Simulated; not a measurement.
**TlCrSe2: which magnetic order is lowest**

Aim: find out whether TlCrSe2 carries moments, and which collinear order costs least.

Calculated with an electronic-structure code; PBEsol with U = 3.5 eV on Cr d; plane-wave spin-polarised DFT, collinear, default PAW files, self-consistent single point.

In doubt: couplings from runs with rigid moments are approximate, which bears on exchange couplings and what follows from them.

## 1. The starting structure

It takes space group R-3m (No. 166, trigonal). The conventional cell has a = 3.589 Å, b = 3.589 Å, c = 27.670 Å, α = 90.00°, β = 90.00°, γ = 120.00°. Nearest to Cr lie 6 Se at 2.51 Å. Nearest to Tl lie 2 Se at 3.19 Å. Nearest to Se lie 3 Cr at 2.51 Å and 1 Tl at 3.19 Å. Farther neighbours and most contacts between anions are not listed.

## 2. Run 1 (ferro +)

The first start has every moment pointing the same way.

input.yaml reads:

```yaml
crystal:
  lattice:
    - [1.794473128, 1.0360395435, 9.223412]
    - [-1.794473128, 1.0360395435, 9.223412]
    - [0.0, -2.072079087, 9.223412]
  atoms:
    - { symbol: Cr, position: [0.0, 0.0, 0.0], spin: 3.0 }
    - { symbol: Tl, position: [0.5, 0.5, 0.5] }
    - { symbol: Se, position: [0.38463233, 0.38463233, 0.38463233] }
    - { symbol: Se, position: [0.61536767, 0.61536767, 0.61536767] }
magnetization:
  spin_polarized: true
kpoints:
  mp_grid: { grid: [10, 10, 10] }
hamiltonian:
  xc: pbesol
  hubbard: { sites: [{ species: Cr, l: d, u_eff: 3.5 }] }
scf:
  occupations: { method: fermi_dirac, width: 0.05 }
checkpoint:
  write: ground.run
  compress: false
  write_wavefunctions: false
  write_every: 100000
```

Run with:

```sh
> dft run input.yaml --threads 2 --pin off --max-ram 5120MiB --backend cpu --events-out ev --progress --plain --runs-dir out
```

Numbers of over 12 decimals in the logs are rounded to 6 here.

What it wrote:

```text
basis.fft_grid_basis auto: the FFT boxes are laid along the combinations [[1, 0, -1], [0, 1, -1], [0, 0, 1]] of the cell's own vectors, 3.589, 3.589 and 9.453 Å long. The dense box has 24×24×64 points. Along the cell's own vectors, as sized, it would have 64×64×64, 7.11 times as many. Of the 12 symmetry operations that the crystal satisfies within crystal.symmetry.tolerance (time reversal apart; of a slab, those that [...]
Cr: projections on atomic orbitals take those of the free atom [Ne] 3s2 3p6 3d5 4s1, of charge +0.00 (hamiltonian.pseudopotentials.projection_atoms); the dataset's partial waves leave at most 7.0e-7 of an orbital's norm unspanned inside its sphere
Tl: projections on atomic orbitals take those of the free atom [Xe 4f14] 5d10 6s2 6p1, of charge +0.00 (hamiltonian.pseudopotentials.projection_atoms); the dataset's partial waves leave at most 3.0e-5 of an orbital's norm unspanned inside its sphere
Se: projections on atomic orbitals take those of the free atom [Ar] 3d10 4s2 4p4, of charge +0.00 (hamiltonian.pseudopotentials.projection_atoms); the dataset's partial waves leave at most 2.3e-6 of an orbital's norm unspanned inside its sphere
Engine: dft, aarch64-unknown-linux-gnu
Pseudopotentials: kind: paw
Pseudopotential: Cr, paw, valence charge 14, recommended cutoff 420 eV (normal), Cr.paw
Pseudopotential: Tl, paw, valence charge 13, recommended cutoff 420 eV (normal), Tl.paw
Pseudopotential: Se, paw, valence charge 16, recommended cutoff 420 eV (normal), Se.paw
Functional definition: PBEsol
  exchange = pbesol_x
  correlation = pbesol_c
Crystal: 4 atoms, lattice volume = 102.886 Å³
Basis set: ecut = 420 eV, 1969 PW (Γ), FFT grids on a1−a3, a2−a3, a3
Bands: 38, of which v1, the nominal top of the filled ones, is band 30 counted from 1 (29 counted from 0)
Symmetry: 12 space group operations
Space group: R-3m (ITA 166), of the structure as read, at distance tolerance 4.7e-5 Å
Magnetic group: BNS 166.97 (UNI 1327), of the structure as read, at distance tolerance 4.7e-5 Å
k-points: 116 of 1000
Non-local potential: Cr, projectors of the file, l = 0: 3, l = 1: 2, l = 2: 3, l = 3: 1
Non-local potential: Tl, projectors of the file, l = 0: 2, l = 1: 2, l = 2: 2, l = 3: 1
Non-local potential: Se, projectors of the file, l = 0: 2, l = 1: 2, l = 2: 3, l = 3: 1
PAW form: soft (Blöchl's): semilocal exchange-correlation on the pseudo side does not see the compensation charge
PAW frozen core: Cr, regenerated for the run's functional, and the local potential with it (the file was generated under x = pbe(κ = 0.804, μ = 0.219515), c = pbe(β = 0.066725))
PAW frozen core: Tl, regenerated for the run's functional, and the local potential with it (the file was generated under x = pbe(κ = 0.804, μ = 0.219515), c = pbe(β = 0.066725))
PAW frozen core: Se, regenerated for the run's functional, and the local potential with it (the file was generated under x = pbe(κ = 0.804, μ = 0.219515), c = pbe(β = 0.066725))
PAW one-centre angular grid: Cr, 590 points (default); XC on 64 Gauss nodes
PAW one-centre angular grid: Tl, 590 points (default); XC on 64 Gauss nodes
PAW one-centre angular grid: Se, 590 points (default); XC on 64 Gauss nodes
Initial density: superposition of atomic densities (chi_scale 0.1, normalization cell, long waves kept whole (reshape's long-wave potential 1.00 eV rms))
Starting moments: Σ|m| = 3 μB on 1 of 4 sites
Initial wavefunctions: pseudopotential atomic-orbital guess
Functional: x = pbesol(κ = 0.804, μ = 0.123457), c = pbesol(β = 0.046)
SCF iter   1: F=—  HF=-25494.793647 eV  |F-HF|=—  |Δ(HF+E_count)|=         —  Δρ=3.96e-2 (↑3.96e-2 ↓2.64e-2)  dr2=2.51e1  dr2_m=2.44e-1  M=2.430 μB ∫|m|=3.705 μB  β_m=1.00  ethr=3.10e-3  ⟨swp⟩=6.2  Hψ=32003  notcnv=0  defer=2
preconditioner: auto → Kerker (q_TF=auto, 2.487 Å⁻¹)  [metal: Δε(μ)=0.002 eV  Ē_g=11.556 eV  σ=0.050 eV  W_gap=0.01  n_scr=30 (ndim 8)  ℏωp=20.4 eV  f_vac=0.050  D(μ)=3.39/eV (n_scr^D=30)]
spin=Collinear: Kerker preconditioning applied to the charge; magnetization (m = ρ↑ − ρ↓) channel mixes plain (no charge-response kernel on spin).
SCF iter   2: F=—  HF=-25493.950807 eV  |F-HF|=—  |Δ(HF+E_count)|=   8.43e-1  Δρ=2.30e-2 (↑2.30e-2 ↓2.06e-2)  dr2=1.27e1  dr2_m=8.87e-2  M=2.481 μB ∫|m|=4.232 μB  β_m=1.00  ethr=3.10e-3  ⟨swp⟩=2.4  Hψ=14875  notcnv=0  defer=406
SCF iter   3: F=—  HF=-25492.566789 eV  |F-HF|=—  |Δ(HF+E_count)|=    1.38e0  Δρ=1.02e-2 (↑1.02e-2 ↓8.97e-3)  dr2=2.62e0  dr2_m=3.41e-3  M=2.465 μB ∫|m|=4.295 μB  β_m=0.30  ethr=3.10e-3  ⟨swp⟩=2.6  Hψ=14238  notcnv=0  defer=430
SCF iter   4: F=—  HF=-25492.431440 eV  |F-HF|=—  |Δ(HF+E_count)|=   1.35e-1  Δρ=8.26e-3 (↑8.26e-3 ↓7.39e-3)  dr2=1.95e-1  dr2_m=1.34e-2  M=2.682 μB ∫|m|=4.315 μB  β_m=1.00  ethr=3.10e-3  ⟨swp⟩=2.1  Hψ=12062  notcnv=0  defer=474
SCF iter   5: F=—  HF=-25492.444722 eV  |F-HF|=—  |Δ(HF+E_count)|=   1.33e-2  Δρ=2.68e-3 (↑2.68e-3 ↓2.52e-3)  dr2=1.95e-1  dr2_m=1.33e-4  M=2.667 μB ∫|m|=4.337 μB  β_m=1.00  ethr=3.30e-4  ⟨swp⟩=2.1  Hψ=17944  notcnv=0  defer=466
SCF iter   6: F=—  HF=-25492.455918 eV  |F-HF|=—  |Δ(HF+E_count)|=   1.12e-2  Δρ=1.57e-3 (↑1.50e-3 ↓1.57e-3)  dr2=7.17e-3  dr2_m=3.18e-4  M=2.714 μB ∫|m|=4.302 μB  β_m=1.00  ethr=3.30e-4  ⟨swp⟩=2.1  Hψ=10628  notcnv=0  defer=466
SCF iter   7: F=—  HF=-25492.468006 eV  |F-HF|=—  |Δ(HF+E_count)|=   1.21e-2  Δρ=1.13e-3 (↑1.02e-3 ↓1.13e-3)  dr2=2.92e-3  dr2_m=8.62e-5  M=2.724 μB ∫|m|=4.277 μB  β_m=0.30  ethr=1.22e-5  ⟨swp⟩=2.0  Hψ=17811  notcnv=0  defer=465
SCF iter   8: F=—  HF=-25492.483914 eV  |F-HF|=—  |Δ(HF+E_count)|=   1.59e-2  Δρ=6.95e-4 (↑6.33e-4 ↓6.95e-4)  dr2=2.79e-3  dr2_m=1.45e-4  M=2.717 μB ∫|m|=4.265 μB  β_m=0.30  ethr=4.94e-6  ⟨swp⟩=2.0  Hψ=16443  notcnv=0  defer=465
Mixer restart at iter 8: flushing history
spin-set hold released at iteration 8 (site moments contracting): the magnetisation degrees of freedom join the quasi-Newton model from the next iteration; the mixer history was flushed
SCF iter   9: F=—  HF=-25492.487850 eV  |F-HF|=—  |Δ(HF+E_count)|=   3.94e-3  Δρ=9.38e-4 (↑9.38e-4 ↓5.63e-4)  dr2=3.20e-3  dr2_m=3.14e-4  M=2.718 μB ∫|m|=4.249 μB  β_m=0.57  ethr=4.73e-6  ⟨swp⟩=2.0  Hψ=11371  notcnv=0  defer=465
[...]
SCF iter  12: F=—  HF=-25492.496024 eV  |F-HF|=—  |Δ(HF+E_count)|=   7.34e-5  Δρ=2.34e-4 (↑2.01e-4 ↓2.34e-4)  dr2=1.03e-5  dr2_m=4.18e-5  M=2.732 μB ∫|m|=4.178 μB  β_m=0.83  ethr=6.65e-7  ⟨swp⟩=2.0  Hψ=12628  notcnv=0  defer=465
SCF iter  13: F=—  HF=-25492.496112 eV  |F-HF|=—  |Δ(HF+E_count)|=   8.73e-5  Δρ=5.99e-5 (↑3.29e-5 ↓5.99e-5)  dr2=3.52e-6  dr2_m=1.85e-6  M=2.732 μB ∫|m|=4.166 μB  β_m=0.91  ethr=1.75e-8  ⟨swp⟩=2.2  Hψ=15398  notcnv=0  defer=465
SCF iter  14: F=—  HF=-25492.496115 eV  |F-HF|=—  |Δ(HF+E_count)|=   3.00e-6  Δρ=4.11e-5 (↑4.11e-5 ↓9.18e-6)  dr2=2.47e-6  dr2_m=2.67e-7  M=2.732 μB ∫|m|=4.163 μB  β_m=0.96  ethr=5.97e-9  ⟨swp⟩=2.4  Hψ=13427  notcnv=0  defer=465
iter 15 met the thresholds in force, and the SCF goes on: an eigenvalue changes by 1.00 meV, over its tolerance of 0.50 meV (output.eigenvalues, Limitations)
SCF iter  15: F=-25492.496114 eV  HF=-25492.496115 eV  |F-HF|=5.93e-8  |Δ(HF+E_count)|=   1.85e-7  Δρ=2.77e-6 (↑2.77e-6 ↓1.81e-6)  dr2=5.57e-8  dr2_m=1.02e-9  M=2.733 μB ∫|m|=4.163 μB  β_m=0.91  ethr=1.69e-10  ⟨swp⟩=2.0  Hψ=23596  notcnv=0
iter 16 met the thresholds in force, and the SCF goes on: an eigenvalue changes by 1.40 meV, over its tolerance of 0.50 meV (output.eigenvalues, Limitations)
SCF iter  16: F=-25492.496115 eV  HF=-25492.496115 eV  |F-HF|=4.66e-8  |Δ(HF+E_count)|=   6.31e-9  Δρ=3.16e-6 (↑3.16e-6 ↓1.47e-6)  dr2=5.04e-8  dr2_m=8.93e-10  M=2.733 μB ∫|m|=4.163 μB  β_m=1.00  ethr=9.45e-11  ⟨swp⟩=1.5  Hψ=24287  notcnv=0
Mixer restart at iter 16: flushing history
SCF iter  17: F=-25492.496112 eV  HF=-25492.496115 eV  |F-HF|=2.85e-6  |Δ(HF+E_count)|=   3.16e-7  Δρ=2.33e-5 (↑2.33e-5 ↓8.19e-6)  dr2=2.96e-6  dr2_m=5.90e-8  M=2.732 μB ∫|m|=4.163 μB  β_m=1.00  ethr=8.54e-11  ⟨swp⟩=2.4  Hψ=15404  notcnv=0  defer=469  κ⁻¹=1.0e0(r=1)
SCF iter  18: F=-25492.496115 eV  HF=-25492.496115 eV  |F-HF|=2.85e-9  |Δ(HF+E_count)|=   3.21e-7  Δρ=8.60e-7 (↑8.60e-7 ↓3.80e-7)  dr2=2.95e-9  dr2_m=7.96e-11  M=2.732 μB ∫|m|=4.163 μB  ethr=8.54e-11  ⟨swp⟩=1.0  Hψ=25047  notcnv=0
SCF 1 converged in 18 iterations: F = -25492.496115 eV  dr2 = 2.95e-9
  greatest PAW one-centre occupation: 1.000 electrons in one spin orbital (limit 2), on the Cr atom at site 0 (counted from 0), in its partial waves of l = 0
SCF converged after 18 iterations
an eigenvalue changed by more than its tolerance at an iteration that met the thresholds in force, so the SCF went on 2 times, its first undamped step at iteration 16: the last check found none over its tolerance
Magnetization: 2.7325 μB (30.8662 up, 28.1338 down)
Absolute magnetization: 4.1300 μB (∫|ρ↑−ρ↓|, with the PAW one-centre terms)
Spin contamination: 0.4465 ħ² per cell (⟨S²⟩ above its minimum at these occupations)
Per-site moments (μB) at R_I (Å): [(3.068823, 1.036054), (-0.00483726, 1.316803), (-0.241471, 1.036054), (-0.241471, 1.036054)]
Free energy (F): -25492.496115 eV
Harris-Foulkes:  -25492.496115 eV  (|F-HF|=2.85e-9)
Internal energy: -25492.485505 eV  (E = F + TS)
E sigma→0 (E₀):  -25492.490810 eV
Entropy (-TS):   -0.010609 eV (-2.652 meV/atom)
Fermi energy:    7.986876 eV
--- Per-component energies (eV) ---
  E_band       = -1066.767013
  E_kinetic    = 911.044890
  E_local      = -9923.170426  (includes V_loc(G=0)·N_el)
  E_nonlocal   = -781.591102
  E_hartree    = 4662.240075
  E_xc         = -572.107898
  E_vxc        = -513.225027  (∫ρ·V_xc dr)
  E_hubbard    = 1.912198  (on-site DFT+U / exact-exchange correction)
  E_vhub       = -4.588771  (the Hubbard potential's part of the band-sum identity)
  E_paw        = -14922.820204  (= ΣΔE_a)
  E_vpaw       = -79.713999  (= ΣTr[D̂ρ^β])
  E_aug_tail   = -0.000794  (compensation charges beyond the density's cutoff)
  E_ewald      = -4870.207410
  E_core_change = 2.215165  (= ΣΔE_core)
  E_smearing   = -0.010609  (= −TS)
  E_closure    = -0.000000  (closes the sum)
  Σ components = -25492.496115   (vs F -25492.496115, Δ=0.00e0)
Occupation matrices written to <dir>
```

The job ended after 49 s (2 threads of Arm Neoverse V1, shared host; peak memory 0.98 GiB; 95 s of CPU time).

Site moment by atom:

| atom | site moment (μB) |
| --- | --- |
| Cr1 | 3.07 |
| Tl2 | 0.00 |
| Se3 | -0.24 |
| Se4 | -0.24 |

The run ends ferromagnetic, with moments up to 3.07 μB.

## 3. Start 2: antiferro q=(0,0,1/2) +−

Wavevectors q are in fractions of the reciprocal vectors of the first cell as typed.

Opposed moments come next; the k mesh has the same density, so that energies compare.

To compare like with like, the orbital state of the lowest run so far is carried over.

The cell is doubled to 8 atoms to hold this order.

input.yaml reads:

```yaml
crystal:
  lattice:
    - [1.794473128, 1.0360395435, 9.223412]
    - [-1.794473128, 1.0360395435, 9.223412]
    - [0.0, -4.144158174, 18.446824]
  atoms:
    - { symbol: Cr, position: [0.0, 0.0, 0.0], spin: 3.0 }
    - { symbol: Cr, position: [0.0, 0.0, 0.5], spin: -3.0 }
    - { symbol: Tl, position: [0.5, 0.5, 0.25] }
    - { symbol: Tl, position: [0.5, 0.5, 0.75] }
    - { symbol: Se, position: [0.38463233, 0.38463233, 0.192316165] }
    - { symbol: Se, position: [0.38463233, 0.38463233, 0.692316165] }
    - { symbol: Se, position: [0.61536767, 0.61536767, 0.307683835] }
    - { symbol: Se, position: [0.61536767, 0.61536767, 0.807683835] }
magnetization:
  spin_polarized: true
kpoints:
  mp_grid: { grid: [10, 10, 5] }
hamiltonian:
  xc: pbesol
  hubbard:
    occupation_matrices:
      a0_more:
        matrix:
          - [0.9822, 0.0, 0.0, 0.0, 0.0]
          - [0.0, 0.7084, 0.0, 0.0, -0.1798]
          - [0.0, 0.0, 0.7084, -0.1798, 0.0]
          - [0.0, 0.0, -0.1798, 0.8593, 0.0]
          - [0.0, -0.1798, 0.0, 0.0, 0.8593]
      a0_less:
        matrix:
          - [0.0564, 0.0, 0.0, 0.0, 0.0]
          - [0.0, 0.1922, 0.0, 0.0, 0.0897]
          - [0.0, 0.0, 0.1922, 0.0897, 0.0]
          - [0.0, 0.0, 0.0897, 0.1246, 0.0]
          - [0.0, 0.0897, 0.0, 0.0, 0.1246]
    sites:
      - { site: 0, l: d, u_eff: 3.5, starting_ns: [{ spin: up, occupation_matrix: a0_more }, { spin: down, occupation_matrix: a0_less }] }
      - { site: 1, l: d, u_eff: 3.5, starting_ns: [{ spin: up, occupation_matrix: a0_less }, { spin: down, occupation_matrix: a0_more }] }
scf:
  occupations: { method: fermi_dirac, width: 0.05 }
  lower_state_search: "off"
checkpoint:
  write: ground.run
  compress: false
  write_wavefunctions: false
  write_every: 100000
output:
  write_density: true
  write_potential: true
  elf: true
  volumetric_format: npy
```

What it wrote:

```text
[...]
Crystal: 8 atoms, lattice volume = 205.772 Å³
Basis set: ecut = 420 eV, 3987 PW (Γ)
Bands: 75, of which v1, the nominal top of the filled ones, is band 59 counted from 1 (58 counted from 0)
Symmetry: 4 space group operations
[...]
k-points: 141 of 500
[...]
Starting moments: Σ|m| = 6 μB on 2 of 8 sites
Starting magnetic order: antiferromagnet; a translation exchanges its spin sublattices: spin-degenerate at every k-point
[...]
SCF iter   1: F=—  HF=-50990.122402 eV  |F-HF|=—  |Δ(HF+E_count)|=         —  Δρ=3.34e-2 (↑3.34e-2 ↓3.34e-2)  dr2=4.99e1  dr2_m=4.50e-1  M=0.000 μB ∫|m|=6.768 μB  β_m=1.00  ethr=3.10e-3  ⟨swp⟩=5.4  Hψ=34680  notcnv=0  defer=229
[...]
SCF iter  18: F=-50984.844966 eV  HF=-50984.844966 eV  |F-HF|=1.44e-8  |Δ(HF+E_count)|=   6.70e-8  Δρ=4.50e-7 (↑4.50e-7 ↓4.50e-7)  dr2=1.42e-8  dr2_m=1.76e-11  M=0.000 μB ∫|m|=7.436 μB  ethr=1.21e-11  ⟨swp⟩=1.0  Hψ=29033  notcnv=0
SCF 1 converged in 18 iterations: F = -50984.844966 eV  dr2 = 1.42e-8
[...]
SCF converged after 18 iterations
[...]
Magnetization: 0.0000 μB (59.0000 up, 59.0000 down)
Absolute magnetization: 7.4360 μB (∫|ρ↑−ρ↓|, with the PAW one-centre terms)
[...]
Per-site moments (μB) at R_I (Å): [(2.998063, 1.036054), (-2.998063, 1.036054), (-8.751705910649828e-17, 1.316803), (-4.3927221241924523e-16, 1.316803), (-0.045431, 1.036054), (0.045431, 1.036054), (0.045431, 1.036054), (-0.045431, 1.036054)]
Free energy (F): -50984.844966 eV
[...]
Internal energy: -50984.818435 eV  (E = F + TS)
E sigma→0 (E₀):  -50984.831700 eV
Entropy (-TS):   -0.026531 eV (-3.316 meV/atom)
Fermi energy:    8.002800 eV
[...]
--- Specified on-site occupations, and those of the state reported ---
  electrons in the specified blocks: 9.6152 specified, 9.6045 found
  site 0 (l=d) ↑: largest change of an orbital's occupation 0.0406; electrons 4.1176 specified, 4.0763 found; spectral distance 0.0395
  site 1 (l=d) ↓: largest change of an orbital's occupation 0.0406; electrons 4.1176 specified, 4.0763 found; spectral distance 0.0395
[...]
--- Band table (eV; the first three rows and the last of 282) ---
  k-point 0 ↑: bands = [... 55 lower, 6.8549, 7.0806, 7.1481, 8.6043, 8.6044, 10.0997, 10.2297, 11.0660, ... 12 higher]
  k-point 1 ↑: bands = [... 55 lower, 6.8986, 7.2547, 8.0279, 8.0643, 8.4426, 9.7510, 10.3274, 10.9704, ... 12 higher]
  k-point 2 ↑: bands = [... 55 lower, 6.8745, 7.5271, 7.5459, 8.1159, 9.1277, 9.9667, 10.4727, 10.6965, ... 12 higher]
  k-point 140 ↓: bands = [... 55 lower, 7.2951, 7.5501, 7.8334, 8.1180, 9.6670, 10.0926, 10.4853, 10.4875, ... 12 higher]
Occupation matrices written to <dir>
```

The job ended after 3 min (2 threads; peak memory 3.3 GiB; 5.6 min of CPU time).

Site moment by atom:

| atom | site moment (μB) |
| --- | --- |
| Cr1 | 3.00 |
| Cr2 | -3.00 |
| Tl3 | 0.00 |
| Tl4 | 0.00 |
| Se5 | -0.05 |
| Se6 | 0.05 |
| Se7 | 0.05 |
| Se8 | -0.05 |

The run ends antiferromagnetic, with moments up to 3.00 μB, 18.4 meV an atom above the first run in free energy.

## 4. Ranking

Lowest of the starts tried; no proof of the ground state. Ranking, by row:

| typed order | final state | order kept | energy over the lowest (meV an atom) | energy (meV a magnetic atom) | largest moment (μB) | net moment (μB a cell) | atoms |
| --- | --- | --- | --- | --- | --- | --- | --- |
| ferro + | ferromagnetic | yes | 0 | 0 | 3.069 | 2.732 | 4 |
| antiferro q=(0,0,1/2) +- | antiferromagnetic | yes | 18.41 | 73.63 | 2.998 | 0 | 8 |

## 5. What came out

| Quantity | Value |
| --- | --- |
| lowest state found | ferromagnetic (typed ferro +) |
| largest site moment in that state | 3.07 μB |
| net moment a cell in that state | 2.73 μB |
| next state | antiferromagnetic, 73.6 meV a magnetic atom higher |

Of the runs that finished, the ferromagnetic state from the start «ferro +» lies lowest, with moments up to 3.07 μB, 74 meV a magnetic atom below the next, an antiferromagnetic state. The moments on Cr change by no more than 3 % between the orders, so they keep their size. A coupling run on the lowest state with moments reads a negative rotation (-0.40 meV a cell at q = (-0.50, -0.50, -0.50) of its cell, a point of a coarse mesh), so another order, collinear or not, may lie lower; for orders in the ranking the self-consistent energies outweigh this reading.

**Limits.** Only free energies at a smearing of 0.05 eV are compared; with states at the Fermi level the differences shift at zero width. Only 2 distinct collinear end states were compared; further patterns, canted and longer-period orders are not in the ranking. The cell is a computed entry of a database, at its computed volume; whether it is the phase that this substance takes at low temperature was not checked, so the results belong to this structure alone. This state has no gap, for one spin at least. Whether the real crystal is a metal was not checked: correlation or a distortion that this level or cell lacks can open a gap in such compounds, and a U can create order in a metal.

[Logs and program files are shortened in this print: banners, set-up blocks, solver, clock and traceback lines can be left out without a mark of their own.]

[Logs are printed without paths, hosts, clocks, repeated set-up lines and the standing remarks that a program may print on its own settings, such as how far it seeks lower states.]

[Hosts, paths, dates, database ids (printed as entryN), source tags and the programs' standing remarks are cut or masked in the printed files.]

[Where a cell is said to come from a database of computed structures, the database is the Materials Project.]
